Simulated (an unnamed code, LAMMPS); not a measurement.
# Liquid hydrogen fluoride at 273 K (98 atoms): cheaper and dearer calculations compared

One fixed geometry of liquid hydrogen fluoride at 273 K (98 atoms) is solved on a ladder of settings. A setting counts as converged where the r.m.s. difference of forces stays under 1 % of the r.m.s. force.

Method: Kohn-Sham DFT, PBE, PAW (set soft_2), plane waves, in the unnamed code.

Measured values to set the calculation against. Intramolecular bond length from neutron diffraction on liquid DF at 293 K by Deraman et al. (1985), quoted for comparison with the model (as quoted in “Towards an effective potential for the monomer, dimer, hexamer, solid   and liquid forms of hydrogen fluoride”, 1999, arxiv:cond-mat/9903051): nearest F–H distance 0.958 Å at 293 K; nearest F–F distance 2.56 Å at 293 K.

Most raw output is cut from this account.

### 1. The starting structure

The cell holds 98 atoms: 49 F and 49 H. Cell: a = 11.756 Å, b = 11.756 Å, c = 11.756 Å, α = 90.0°, β = 90.0°, γ = 90.0°. 49 hydrogen fluoride placed at random, at 1 g/cm³; overlaps pushed apart, then 10 ps at 373 K with a harmonic two-site HF with charges of 0.5 e and a 12-6 site on F. Snapshot after 20 ps at 273 K and fixed volume.

Before any run, some limits are plain. The starting topology of bonds comes from the classical model, and needn't be the one that DFT or experiment would give. Sampling is at Γ alone, for a cell whose shortest periodic width is 12 Å.

### 2. The classical run that made the cell

A classical potential supplies the starting structure, since it reaches far longer times than DFT.

This step: classical MD, a harmonic two-site HF with charges of 0.5 e and a 12-6 site on F (LAMMPS 22 Jul 2025 - Update 4).

Input file in.lmp:

```
# liquid hydrogen fluoride
units real
atom_style full
boundary p p p
bond_style harmonic
angle_style harmonic
dihedral_style opls
improper_style harmonic
special_bonds lj 0 0 0.5 coul 0 0 0.75
read_data data.lmp
neigh_modify delay 0 every 1 check yes one 4000
comm_modify cutoff 12.0
timestep 0.5
thermo_style custom step time temp pe press density
thermo_modify norm yes
# push overlapping molecules apart
pair_style soft 2.6
pair_coeff * * 0.0
variable a equal ramp(1,60)
fix ad all adapt 1 pair soft a * * v_a
velocity all create 373 694828 mom yes dist gaussian
fix lim all nve/limit 0.03
fix lan all langevin 373 373 50 694829 zero yes
thermo 1000
run 3000 post no
unfix ad
pair_style lj/cut/coul/long 9.0
pair_modify mix arithmetic tail yes
pair_coeff 1 1 0.1200 2.8300   # F
pair_coeff 2 2 0.0000 1.0000   # H
kspace_style pppm 1.0e-4
thermo 100
minimize 1e-5 1e-3 300 3000
reset_timestep 0
# [... 14 lines left out ...]
compute msd all msd com yes
thermo 5000
fix md all nvt temp 273 273 100
run 20000 post no
print "== T273: mean square displacement over the hold $(c_msd[4]:%.2f) A^2"
unfix md
uncompute msd
write_dump all custom T273.dump id type xs ys zs modify sort id
```

Started as:

```
lmp -in in.lmp -log none -nocite
```

The input also reads data.lmp (atoms, bonds and types; not printed here).

### 3. Plane-wave single point

This run is the reference for what follows, at a cutoff of 420 eV.

Input file input.yaml:

```yaml
crystal:
  lattice:
    - [11.75571, 0.0, 0.0]
    - [0.0, 11.75571, 0.0]
    - [0.0, 0.0, 11.75571]
  atoms:
    - { symbol: F, position: [0.93739, 0.61838, 0.2253] }
    - { symbol: H, position: [0.89507, 0.59933, 0.29211] }
    - { symbol: F, position: [0.25471, 0.0547, 0.69314] }
    - { symbol: H, position: [0.23039, 0.09618, 0.62808] }
    - { symbol: F, position: [0.26603, 0.59632, 0.38926] }
    - { symbol: H, position: [0.24514, 0.56152, 0.31721] }
    - { symbol: F, position: [0.37927, 0.39213, 0.32718] }
    - { symbol: H, position: [0.44867, 0.38831, 0.2797] }
    - { symbol: F, position: [0.74107, 0.29663, 0.58954] }
    - { symbol: H, position: [0.70774, 0.35819, 0.54628] }
    - { symbol: F, position: [0.9935, 0.49209, 0.86643] }
    - { symbol: H, position: [0.05436, 0.54406, 0.85269] }
    - { symbol: F, position: [0.98846, 0.20422, 0.09211] }
    - { symbol: H, position: [0.94306, 0.15385, 0.04988] }
    - { symbol: F, position: [0.93518, 0.95349, 0.65429] }
    - { symbol: H, position: [0.99308, 0.90494, 0.61915] }
    - { symbol: F, position: [0.77139, 0.50913, 0.77986] }
    - { symbol: H, position: [0.83445, 0.50929, 0.7238] }
    - { symbol: F, position: [0.75722, 0.92765, 0.45424] }
    - { symbol: H, position: [0.77507, 0.99192, 0.5034] }
    - { symbol: F, position: [0.0839, 0.34334, 0.18689] }
    - { symbol: H, position: [0.05573, 0.27343, 0.15055] }
    - { symbol: F, position: [0.91582, 0.08974, 0.27098] }
    - { symbol: H, position: [0.89094, 0.02964, 0.22598] }
    - { symbol: F, position: [0.19042, 0.14717, 0.53206] }
    - { symbol: H, position: [0.13544, 0.1712, 0.48293] }
    - { symbol: F, position: [0.63743, 0.60459, 0.35912] }
    - { symbol: H, position: [0.62881, 0.68748, 0.35092] }
    - { symbol: F, position: [0.41999, 0.14168, 0.26052] }
    - { symbol: H, position: [0.40175, 0.18087, 0.19012] }
    - { symbol: F, position: [0.52865, 0.38565, 0.21139] }
    - { symbol: H, position: [0.59467, 0.39344, 0.16748] }
    - { symbol: F, position: [0.86061, 0.59754, 0.41056] }
    - { symbol: H, position: [0.8313, 0.65067, 0.46326] }
    - { symbol: F, position: [0.44942, 0.06622, 0.45244] }
    - { symbol: H, position: [0.4468, 0.09733, 0.37601] }
    - { symbol: F, position: [0.64704, 0.4248, 0.4609] }
    - { symbol: H, position: [0.65097, 0.48976, 0.41228] }
    - { symbol: F, position: [0.6206, 0.41158, 0.84832] }
    - { symbol: H, position: [0.69, 0.44492, 0.81912] }
    - { symbol: F, position: [0.23228, 0.74909, 0.49813] }
    - { symbol: H, position: [0.25337, 0.68694, 0.45223] }
    - { symbol: F, position: [0.27974, 0.80765, 0.26542] }
    - { symbol: H, position: [0.33192, 0.77813, 0.21416] }
    - { symbol: F, position: [0.09402, 0.84714, 0.28564] }
    - { symbol: H, position: [0.17589, 0.84456, 0.29918] }
    - { symbol: F, position: [0.89967, 0.71306, 0.05332] }
    - { symbol: H, position: [0.93047, 0.68098, 0.12366] }
    - { symbol: F, position: [0.10716, 0.86555, 0.60292] }
    - { symbol: H, position: [0.14908, 0.8157, 0.55358] }
    - { symbol: F, position: [0.1269, 0.81225, 0.88546] }
    - { symbol: H, position: [0.1552, 0.8914, 0.8847] }
    - { symbol: F, position: [0.71326, 0.38744, 0.11912] }
    - { symbol: H, position: [0.78014, 0.38804, 0.07079] }
    - { symbol: F, position: [0.78343, 0.7063, 0.55877] }
    - { symbol: H, position: [0.77344, 0.75796, 0.62467] }
    - { symbol: F, position: [0.20568, 0.36432, 0.44571] }
    - { symbol: H, position: [0.2797, 0.35969, 0.41383] }
    - { symbol: F, position: [0.48314, 0.33375, 0.958] }
    - { symbol: H, position: [0.54166, 0.3764, 0.91576] }
    - { symbol: F, position: [0.82415, 0.83442, 0.91054] }
    - { symbol: H, position: [0.86335, 0.78218, 0.96708] }
    - { symbol: F, position: [0.92719, 0.92152, 0.16016] }
    - { symbol: H, position: [0.98716, 0.87966, 0.19305] }
    - { symbol: F, position: [0.03625, 0.41533, 0.52171] }
    - { symbol: H, position: [0.10872, 0.39119, 0.49309] }
    - { symbol: F, position: [0.37466, 0.23888, 0.08621] }
    - { symbol: H, position: [0.43085, 0.2634, 0.03042] }
    - { symbol: F, position: [0.14437, 0.62099, 0.85614] }
    - { symbol: H, position: [0.1532, 0.70322, 0.86384] }
    - { symbol: F, position: [0.48661, 0.93145, 0.59266] }
    - { symbol: H, position: [0.47477, 0.98843, 0.53804] }
    - { symbol: F, position: [0.44387, 0.74411, 0.91021] }
    - { symbol: H, position: [0.46785, 0.77788, 0.83657] }
    - { symbol: F, position: [0.83095, 0.03885, 0.7981] }
    - { symbol: H, position: [0.87536, 0.00017, 0.73824] }
    - { symbol: F, position: [0.37332, 0.7363, 0.09335] }
    - { symbol: H, position: [0.39535, 0.72136, 0.01759] }
    [... 14 atom lines left out ...]
    - { symbol: F, position: [0.91232, 0.49967, 0.64484] }
    - { symbol: H, position: [0.96863, 0.48382, 0.58361] }
    - { symbol: F, position: [0.65531, 0.79443, 0.34816] }
    - { symbol: H, position: [0.69143, 0.84638, 0.40142] }
    - { symbol: F, position: [0.89559, 0.08541, 0.97179] }
    - { symbol: H, position: [0.87389, 0.06291, 0.89343] }
kpoints:
  mp_grid: { grid: [1, 1, 1] }
hamiltonian:
  xc: pbe
scf:
  occupations: { method: fixed }
output:
  forces: true
  stress: true
  populations: intrinsic
  dos:
    method: { smearing: { sigma: 0.15 } }
    de: 0.1
    projected: { site_lists: { F: [F], H: [H] } }
  eigenvalues: true
  write_density: true
  write_potential: true
  volumetric_format: npy
  elf: true
```

Started as:

```
dft run input.yaml --threads 4 --pin off --max-ram 8192MiB --backend cpu --events-out ev --progress --plain --runs-dir out
```

Wall time 7.7 s (4 threads of Intel Xeon 6975P-C (Granite Rapids), shared host); peak memory 1.6 GiB; 28 s of CPU time.

The program notes that the exchange-correlation potential is rough where the density is thin.

Numbers from this run:

* free energy: -40396.9854 eV
* free energy per atom: -412.2141 eV/atom
* SCF cycles: 9
* pressure: 3.291 GPa
* r.m.s. force component: 0.6899 eV/Å
* longest force: 2.93 eV/Å
* Fermi energy: -5.895 eV
* gap (highest filled to lowest empty level): 7.103 eV

The r.m.s. force component of 0.69 eV/Å and the pressure of 3.3 GPa set the scale for the differences below.

### 4. Functional PBEsol

PBEsol restores the gradient expansion of exchange for slowly varying densities and usually gives shorter bonds in solids than PBE.

This step: Kohn-Sham DFT, PBEsol, PAW (set soft_2), plane waves (unnamed code).

input.yaml, the sections that differ from step 3:

```yaml
hamiltonian:
  xc: pbesol
output:
  forces: true
  stress: true
  populations: true
  dos:
    method: { smearing: { sigma: 0.15 } }
    de: 0.1
    projected: { site_lists: { F: [F], H: [H] } }
  eigenvalues: true
# crystal, kpoints, scf: as in step 3
```

It took 7.1 s on 4 threads; peak memory 1.7 GiB; 26 s of CPU time.

Forces differ from the reference by 123 meV/Å r.m.s., 18 % of their size; the pressure by -0.46 GPa and the gap by +0.12 eV.

### 5. Cutoff 350 eV

A lower cutoff means fewer plane waves; the question is what that does to the forces. It goes from 420 to 350 eV.

This step: Kohn-Sham DFT, PBE, PAW (set soft_2), plane waves (unnamed code).

input.yaml, the sections that differ from step 4:

```yaml
hamiltonian:
  xc: pbe
output:
  forces: true
  stress: true
  populations: true
  dos:
    method: { smearing: { sigma: 0.08 } }
    de: 0.1
    projected: { site_lists: { F: [F], H: [H] } }
  eigenvalues: true
basis:
  ecutwfc: "350 eV"
# crystal, kpoints, scf: as in step 4
```

Run time: 5.4 s. Hardware: 4 threads; peak memory 1.3 GiB.

The program notes that the cutoff lies under the one recommended for these potentials.

Forces differ from the reference by 9.4 meV/Å r.m.s., 1.4 % of their size, over a tolerance of 1 %; the energy by +62 meV/atom and the pressure by -0.033 GPa.

### 6. Accuracy high

The program's preset is set to high. The cutoff stays at 420 eV, so this doesn't test the plane-wave basis.

input.yaml, the sections that differ from step 5:

```yaml
output:
  forces: true
  stress: true
  populations: intrinsic
  dos:
    method: { smearing: { sigma: 0.1 } }
    de: 0.1
    projected: { site_lists: { F: [F], H: [H] } }
  eigenvalues: true
accuracy: high
# crystal, kpoints, hamiltonian, scf: as in step 5
# basis: removed
```

Wall time 8.6 s (4 threads); peak memory 1.8 GiB; 31 s of CPU time.

Forces differ from the reference by 0.009 meV/Å r.m.s., 0.0013 % of their size, well within a tolerance of 1 %.

### 7. Functional LDA

LDA has no gradient correction and tends to overbind.

This step: Kohn-Sham DFT, LDA, PAW (set soft_2), plane waves (unnamed code).

input.yaml, the sections that differ from step 6:

```yaml
hamiltonian:
  xc: lda
output:
  forces: true
  stress: true
  populations: true
  dos:
    method: { smearing: { sigma: 0.08 } }
    de: 0.1
    projected: { site_lists: { F: [F], H: [H] } }
  eigenvalues: true
# crystal, kpoints, scf: as in step 6
# accuracy: removed
```

Run time: 7.1 s. Hardware: 4 threads; peak memory 1.5 GiB.

Forces differ from the reference by 253 meV/Å r.m.s., 37 % of their size; the pressure by -1.3 GPa and the gap by -0.034 eV.

### 8. With scf.convergence.dr2_threshold = 1e-11

Changed here: scf.convergence.dr2_threshold = 1e-11.

This step: Kohn-Sham DFT, PBE, PAW (set soft_2), plane waves (unnamed code).

input.yaml, the sections that differ from step 7:

```yaml
hamiltonian:
  xc: pbe
scf:
  occupations: { method: fixed }
  convergence: { dr2_threshold: 1.0e-11 }
output:
  forces: true
  stress: true
  populations: true
  dos:
    method: { smearing: { sigma: 0.15 } }
    de: 0.1
    projected: { site_lists: { F: [F], H: [H] } }
  eigenvalues: true
# crystal, kpoints: as in step 7
```

Wall time 8.5 s (4 threads); peak memory 1.7 GiB.

Forces differ from the reference by 0.009 meV/Å r.m.s., 0.0013 % of their size, well within a tolerance of 1 %.

### 9. The ladder side by side

Differences are against the plane-wave reference (Kohn-Sham DFT, PBE, PAW (set soft_2), plane waves), whose r.m.s. force component is 0.690 eV/Å. Energies are set beside the reference only for runs with its functional, potentials and electron count. The program adds a Pulay correction for the finite basis to its stress, so pressure follows the cutoff otherwise than in a code without one. Times are for 4 threads of Intel Xeon 6975P-C (Granite Rapids), shared host. The reference's time includes ELF and grids, which some other runs skip.

```csv
run,"Δ force, r.m.s. (meV/Å)",share of r.m.s. force (%),Δ energy (meV/atom),Δ pressure (GPa),Δ gap (eV),cycles,time,host memory (GiB)
reference,-,-,-,-,-,9,7.7 s,1.6
functional PBEsol,123,17.9,-,-0.460,0.123,9,7.1 s,1.7
cutoff 350 eV,9.39,1.36,61.8,-0.0327,-0.0012,8,5.4 s,1.3
accuracy high,0.009,0.0013,0,0,1.0e-4,11,8.6 s,1.8
functional LDA,253,36.7,-,-1.26,-0.0343,9,7.1 s,1.5
scf.convergence.dr2_threshold = 1e-11,0.009,0.0013,0,0,1.0e-4,13,8.5 s,1.7
```

### 10. What the reference run shows

With the settings judged, the reference run is read for its physics.

Length of the force by element:

```csv
element,coordination,atoms,mean length of the force (eV/Å),spread,least,most
F,all,49,1.22,0.541,0.426,2.82
H,all,49,0.870,0.573,0.106,2.93
```

Intrinsic-atomic-orbital charges by element:

```
element  coordination  atoms  mean charge (e)  spread   least    most
      F           all     49           -0.484  0.0221  -0.537  -0.441
      H           all     49            0.484   0.007   0.471   0.505
```

Density of states as counts of states in windows of 1 eV (from the Fermi level), total and the larger projections:

```csv
from (eV),to (eV),total,F p,H s
-14,-9,0.0,0.0,0.0
-9,-8,8.9,6.6,1.9
-8,-7,15.8,11.7,3.1
-7,-6,18.2,13.8,3.0
-6,-5,11.0,8.8,1.3
-5,-4,15.4,12.9,1.3
-4,-3,15.2,13.4,0.8
-3,-2,33.3,32.2,0.4
-2,-1,108.6,107.9,0.2
-1,0,66.1,65.8,0.1
0,1,1.4,1.4,0.0
1,5,0.0,0.0,0.0
```

With fixed occupations the program's Fermi level is the highest filled level; weight inside the gap is the broadening of levels at its edges.

Between -24 and -14 eV lie 98 more states.

The levels nearest the highest filled one (over half full), pooled over k-points and spins:

| level less the highest filled one (eV) | occupation |
| --- | --- |
| -0.379 | 2 |
| -0.320 | 2 |
| -0.169 | 2 |
| -0.0761 | 2 |
| -0.0367 | 2 |
| 0 | 2 |
| 7.10 | 0 |
| 8.33 | 0 |
| 8.38 | 0 |
| 8.42 | 0 |
| 8.45 | 0 |
| 8.51 | 0 |

(Continued in part 2 of 2.)

[Logs are printed without paths, hosts, clocks, repeated set-up lines and the standing remarks that a program may print on its own settings, such as how far it seeks lower states.]

[Hosts, paths, dates, database ids (printed as entryN), source tags and the programs' standing remarks are cut or masked in the printed files.]
